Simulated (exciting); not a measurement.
Two BSE runs for the O K edge of TiZnO3, space group R-3. Run A: exciting, all-electron LAPW+lo, LDA, exchange and screened direct term (singlet BSE), 3×3×3 shifted k points, 47 conduction bands, |G+q| up to 3 bohr⁻¹, full RPA screening with nempty = 78, Lorentzian half width 0.45 eV. Run B differs in one setting: k mesh, kernel cutoff, basis, band set, screening or width.

Energy from the Kohn–Sham onset, core level to the lowest empty state found on the meshes used; one zero for both, scaled to A's maximum:

| E (eV) | A | B |
| --- | --- | --- |
| -7.0 | 0.02 | 0.05 |
| -6.5 | 0.02 | 0.05 |
| -6.0 | 0.02 | 0.06 |
| -5.5 | 0.02 | 0.07 |
| -5.0 | 0.03 | 0.08 |
| -4.5 | 0.04 | 0.10 |
| -4.0 | 0.05 | 0.12 |
| -3.5 | 0.06 | 0.15 |
| -3.0 | 0.09 | 0.20 |
| -2.5 | 0.14 | 0.27 |
| -2.0 | 0.28 | 0.37 |
| -1.5 | 0.72 | 0.48 |
| -1.0 | 0.88 | 0.55 |
| -0.5 | 0.73 | 0.58 |
| 0.0 | 0.60 | 0.59 |
| 0.5 | 0.55 | 0.60 |
| 1.0 | 0.77 | 0.64 |
| 1.5 | 0.99 | 0.67 |
| 2.0 | 0.85 | 0.65 |
| 2.5 | 0.66 | 0.61 |
| 3.0 | 0.63 | 0.57 |
| 3.5 | 0.60 | 0.53 |
| 4.0 | 0.43 | 0.48 |
| 4.5 | 0.30 | 0.44 |
| 5.0 | 0.33 | 0.44 |
| 5.5 | 0.52 | 0.46 |
| 6.0 | 0.57 | 0.48 |
| 6.5 | 0.53 | 0.49 |
| 7.0 | 0.53 | 0.48 |
| 7.5 | 0.54 | 0.48 |
| 8.0 | 0.47 | 0.47 |
| 8.5 | 0.48 | 0.46 |
| 9.0 | 0.51 | 0.45 |
| 9.5 | 0.45 | 0.45 |
| 10.0 | 0.46 | 0.44 |
| 10.5 | 0.53 | 0.44 |
| 11.0 | 0.51 | 0.43 |
| 11.5 | 0.46 | 0.41 |
| 12.0 | 0.45 | 0.38 |
| 12.5 | 0.38 | 0.35 |
| 13.0 | 0.28 | 0.31 |
| 13.5 | 0.25 | 0.28 |
| 14.0 | 0.22 | 0.25 |
| 14.5 | 0.20 | 0.23 |
| 15.0 | 0.18 | 0.22 |
| 15.5 | 0.19 | 0.21 |
| 16.0 | 0.18 | 0.20 |
| 16.5 | 0.17 | 0.20 |
| 17.0 | 0.22 | 0.20 |
| 17.5 | 0.24 | 0.20 |
| 18.0 | 0.20 | 0.19 |
| 18.5 | 0.16 | 0.18 |
| 19.0 | 0.14 | 0.17 |
| 19.5 | 0.15 | 0.17 |
| 20.0 | 0.17 | 0.17 |
| 20.5 | 0.18 | 0.17 |
| 21.0 | 0.19 | 0.17 |
| 21.5 | 0.18 | 0.17 |

**Question.** Which is the likeliest?

The half width (eV) from 0.45 to 1.35. Against run A the r.m.s. difference is 22 %. The highest maximum lies at 1.6 eV (0.67), against 1.6 eV (1.00). Only the width of each line changes; the area stays. A table step wider than the lines misses their tops. Other settings could leave a like mark; this is the change that was made.

Measured cost of this study's runs, whether or not they are used above (exciting, LDA, LAPW, TiZnO3, 10 atoms, k-mesh 3×3×3), on shared hosts:

| run | empty bands | hardware | runs | wall time |
| --- | --- | --- | --- | --- |
| SCF | – | 2 MPI ranks of Intel Xeon at 2.50GHz (Skylake/Cascade Lake) | 2 | 6.3 to 8.1 min each |
| core-level BSE | 47 | 2 MPI ranks of Intel Xeon at 2.50GHz (Skylake/Cascade Lake) | 1 | 1.6 h |
| core-level BSE, from stored matrix elements | 47 | 2 threads of Intel Xeon at 2.50GHz (Skylake/Cascade Lake) | 1 | 36 s |

Each time is that of one step. Some steps read the files of earlier runs, which need not all be listed here.

[Hosts, paths, dates, database ids (printed as entryN), source tags and the programs' standing remarks are cut or masked in the printed files.]
